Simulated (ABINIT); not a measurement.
# TaAgO3 (Pm-3m): G0W0 on several meshes in ABINIT, part 2 of 2

Wanted: mesh dependence and cost of G0W0 for TaAgO3 (Pm-3m).

ABINIT 10.8.3.22 (patched build); PBEsol and many-body steps on it, plane waves. Known limits of the many-body steps: not at the basis limit; d shell near the gap, gap tends to lie low; no spin-orbit coupling; coarse k mesh.

So far. Step 4 (2×2×2): The gap on the mesh goes from 1.59 eV to 2.27 eV, a correction of +0.68 eV. Step 5 (Empty states on the mesh, 4×4×4 mesh, 73 bands): On this mesh the gap is 1.588 eV.

## (7) 4×4×4

This step: G0W0 on PBEsol, plane waves, norm-conserving pseudopotentials.

Contents of run.abi:

```
acell 3*1.0 Angstrom
rprim 
  3.999370000000 0.000000000000 0.000000000000
  0.000000000000 3.999370000000 0.000000000000
  0.000000000000 0.000000000000 3.999370000000
ntypat 3
znucl 73 47 8
natom 5
typat 1 2 3 3 3
xred 
  0.000000000000 0.000000000000 0.000000000000
  0.500000000000 0.500000000000 0.500000000000
  0.000000000000 0.000000000000 0.500000000000
  0.000000000000 0.500000000000 0.000000000000
  0.500000000000 0.000000000000 0.000000000000
pp_dirpath "pseudos"
pseudos "Ta.upf, Ag.upf, O.upf"
ecut 37
ngkpt 4 4 4
nshiftk 1
shiftk 0 0 0
kptopt 1
chksymbreak 0
istwfk *1
occopt 1
irdwfk 1
optdriver 4
nband 67
gwcalctyp 0
ecutsigx 37
symsigma 1
nkptgw 3
kptgw 
  0.5000000000 0.5000000000 0.0000000000
  0.0000000000 0.0000000000 0.0000000000
  0.5000000000 0.0000000000 0.0000000000
bdgw 
  23 27
  23 29
  24 28
ecuteps 4.2
irdscr 1
ppmodel 1
indata_prefix "in"
outdata_prefix "out"
tmpdata_prefix "tmp"
```

Started as:

```sh
> abinit run.abi > log
```

Numbers of over 12 decimals in the logs are rounded to 6 here.

Log:

```text
.Version 10.8.3.22 of ABINIT. v10.8.2 released Aug 2026.

 Symmetries : space group Pm -3 m (#221); Bravais cP (primitive cubic)
[... echo of the input left out ...]
== DATASET  1 ==================================================================
-   mpi_nproc: 1, omp_nthreads: -1 (-1 if OMP is not activated)

--- !DatasetInfo
iteration_state: {dtset: 1, }
dimensions: {natom: 5, nkpt: 10, mband: 67, nsppol: 1, nspinor: 1, nspden: 1, mpw: 4697, }
cutoff_energies: {ecut:  37.0, pawecutdg:  -1.0, }
electrons: {nelect:   5.00000000E+01, charge:   0.00000000E+00, occopt:   1.00000000E+00, tsmear:   1.00000000E-02, }

 SIGMA: Calculation of the GW corrections

 Based on a program developped by R.W. Godby, V. Olevano, G. Onida, and L. Reining.
 Incorporated in ABINIT by V. Olevano, G.-M. Rignanese, and M. Torrent.
.Using double precision arithmetic ; gwpc =  8

[... cell and pseudopotentials left out ...]
--------------------------------------------------------------------------------

 ==== K-mesh for the wavefunctions ====
 Number of points in the irreducible wedge :    10
[... list of points left out ...]
 Together with 48 symmetry operations and time-reversal symmetry
 yields    64 points in the full Brillouin Zone.

 ==== Q-mesh for screening function ====
 Number of points in the irreducible wedge :    10
[... list of points left out ...]
 Together with 48 symmetry operations and time-reversal symmetry
 yields    64 points in the full Brillouin Zone.

 vcoul_init : cutoff-mode = AUXILIARY_FUNCTION
 q-points for optical limit:   1
     1)      0.000010    0.000020    0.000030
 setmesh: FFT mesh size selected  =    45x   45x   45
          total number of points  =        91125

 Number of electrons calculated from density =   50.0000; Expected =   50.0000
[...]
number of plane-waves for wavefunctions          4697
 number of bands                                    67
 number of q-points in IBZ                          10
 number of frequencies                               2
 number of real frequencies                          1
 number of imag frequencies                          1

 matrix elements of self-energy operator (all in [eV])

 Perturbative Calculation

--- !SelfEnergy_ee
iteration_state: {dtset: 1, }
kpoint     : [   0.500,    0.500,    0.000, ]
spin       : 1
KS_gap     :    4.691
QP_gap     :    6.493
Delta_QP_KS:    1.801
data: !SigmaeeData |
     Band     E0 <VxcDFT>   SigX SigC(E0)      Z dSigC/dE  Sig(E)    E-E0       E
       23   5.502 -23.719 -29.897   5.437   0.799  -0.252 -24.311  -0.592   4.910
       24   5.502 -23.719 -29.897   5.437   0.799  -0.252 -24.311  -0.592   4.910
       25   6.058 -21.361 -26.612   5.304   0.776  -0.289 -21.320   0.041   6.099
[...]
--- !SelfEnergy_ee
iteration_state: {dtset: 1, }
kpoint     : [   0.000,    0.000,    0.000, ]
spin       : 1
KS_gap     :    2.709
QP_gap     :    3.578
Delta_QP_KS:    0.869
data: !SigmaeeData |
     Band     E0 <VxcDFT>   SigX SigC(E0)      Z dSigC/dE  Sig(E)    E-E0       E
[...]
--- !SelfEnergy_ee
iteration_state: {dtset: 1, }
kpoint     : [   0.500,    0.000,    0.000, ]
spin       : 1
KS_gap     :    2.171
QP_gap     :    4.045
Delta_QP_KS:    1.874
data: !SigmaeeData |
     Band     E0 <VxcDFT>   SigX SigC(E0)      Z dSigC/dE  Sig(E)    E-E0       E
[...]
27  10.688 -17.817 -11.775  -3.769   0.800  -0.250 -15.998   1.818  12.506
       28  10.688 -17.817 -11.775  -3.769   0.800  -0.250 -15.998   1.818  12.506

== END DATASET(S) ==============================================================
================================================================================

 -outvars: echo values of variables after computation  --------
           etotal      0.0000000000E+00
            nband          67
             nkpt          10
          spgroup         221
 [... the other variables as echoed above ...]

 Calculation completed.
```

Elapsed: 39 s, on 1 MPI rank of Arm Neoverse V1, shared host; peak memory 0.55 GiB.

This step gave:

| Item | Value |
| --- | --- |
| G0W0 gap on the points computed | 2.515 eV |
| starting gap on the mesh | 1.588 eV |
| k of the valence top | 0.5, 0.5, 0 |
| k of the conduction bottom | 0, 0, 0 |
| Z at the valence top | 0.776 |
| Z at the conduction bottom | 0.838 |
| least direct G0W0 gap on the computed points | 3.577 eV |

Against G0W0 in ABINIT (2×2×2 mesh, 67 bands, screening to 114.3 eV, Godby-Needs plasmon pole), the gap moves by +0.248 eV.

## (8) The runs together

Times are wall times on 1 MPI rank of Arm Neoverse V1, shared host, good to a factor of about two. A run's time includes the screening step that it read.

| run | mesh | bands | screening cutoff (eV) | DFT gap (eV) | gap on the mesh (eV) | direct (eV) | ε∞ used | time |
| --- | --- | --- | --- | --- | --- | --- | --- | --- |
| 2×2×2 | 2×2×2 | 67 | 114.3 | 1.588 | 2.267 | 3.415 | 11.64 | 39 s |
| 4×4×4 | 4×4×4 | 67 | 114.3 | 1.588 | 2.515 | 3.577 | 6.93 | 2.7 min |

## (9) What came out

| Item | Value |
| --- | --- |
| 2×2×2 | 2.267 eV |
| 4×4×4 | 2.515 eV |
| known limits | not at the basis limit; d shell near the gap, gap tends to lie low; no spin-orbit coupling; coarse k mesh |

4×4×4: +0.248 eV against 2×2×2. Bands and cutoff are finite, so the gap is not at the basis limit. The miss can reach some tenths of an eV and take either sign; the mesh is an error of its own. In the G0W0 runs levels were corrected at 3 k points alone, so a gap called «on the mesh» is the least over those, and an edge elsewhere would be missed. The 2×2×2 mesh is coarse for this cell, which bears on the long-range parts of exchange and screening. This is the ideal cubic cell; many perovskites, halides above all, are cubic only on average, and local tilts or off-centring can widen the gap. A d shell, filled or nearly so, lies near the gap. One-shot GW converges very slowly in bands there, not always from below, and on a semilocal start the gap tends to come out low; starts rich in exact exchange can overshoot instead. The many-body steps are scalar-relativistic: spin-orbit coupling is not in them.

[Paths, hosts, dates, memory and timing lines, banners, echoed tables and standing remarks are left out of the program output.]

[Logs are printed without paths, hosts, clocks, repeated set-up lines and the standing remarks that a program may print on its own settings, such as how far it seeks lower states.]

[Runs of the session that timed out or met a known fault of the program may be left out.]

[Hosts, paths, dates, database ids (printed as entryN), source tags and the programs' standing remarks are cut or masked in the printed files.]

[G0W0 gaps are taken among the corrected bands and points alone; a level outside them can change the order at an edge.]

[Where the unnamed code stands beside ABINIT at settings called matched, ABINIT's density can come from a denser mesh and the files from another edition; pairs whose starting gaps differed by over 0.03 eV were left out, so agreement reads better than it is.]
